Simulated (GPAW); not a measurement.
Planning a run of GPAW 26.7.0 on KI (Fm-3m). The input:

```python
import json
import numpy as np
from gpaw.mpi import world
from gpaw.response.g0w0 import G0W0

gw = G0W0('full.gpw',
    filename='gw',
    kpts=[0],
    bands=(6, 10),
    ecut=96,
    nbands=188,
    integrate_gamma='WS',
    ppa=True)
gw.calculate()
res = {mode: {k: v for k, v in r.items() if k != 'sigma_eskwn'}
       for mode, r in gw.all_results.items()}

if world.rank == 0:
    with open('result.json', 'w') as f:
        json.dump(res, f, default=lambda x: x.tolist())
```

```sh
mpirun -n 4 gpaw python run.py
```

The stored states that it reads are on a 4×4×4 mesh. Symmetry: Fm-3m, No. 225, cubic system. Conventional cell: a = 7.066 Å, b = 7.066 Å, c = 7.066 Å, α = 90.00°, β = 90.00°, γ = 90.00°. Nearest to K lie 6 I at 3.53 Å. Nearest to I lie 6 K at 3.53 Å. Farther neighbours and most contacts between anions are not listed.

Question: How long will it take on 4 MPI ranks of Arm Neoverse V2, shared host, and how much memory?

It took 34 s; on shared hardware allow 17 s to 68 s. Peak host memory was 1.3 GiB.

The screening grows as filled bands × empty bands × pairs of k points, times the square of the screening basis for the matrix.

[Paths, hosts, dates, memory and timing lines, banners, echoed tables and standing remarks are left out of the program output.]

[Logs are printed without paths, hosts, clocks, repeated set-up lines and the standing remarks that a program may print on its own settings, such as how far it seeks lower states.]

[Runs of the session that timed out or met a known fault of the program may be left out.]

[Hosts, paths, dates, database ids (printed as entryN), source tags and the programs' standing remarks are cut or masked in the printed files.]
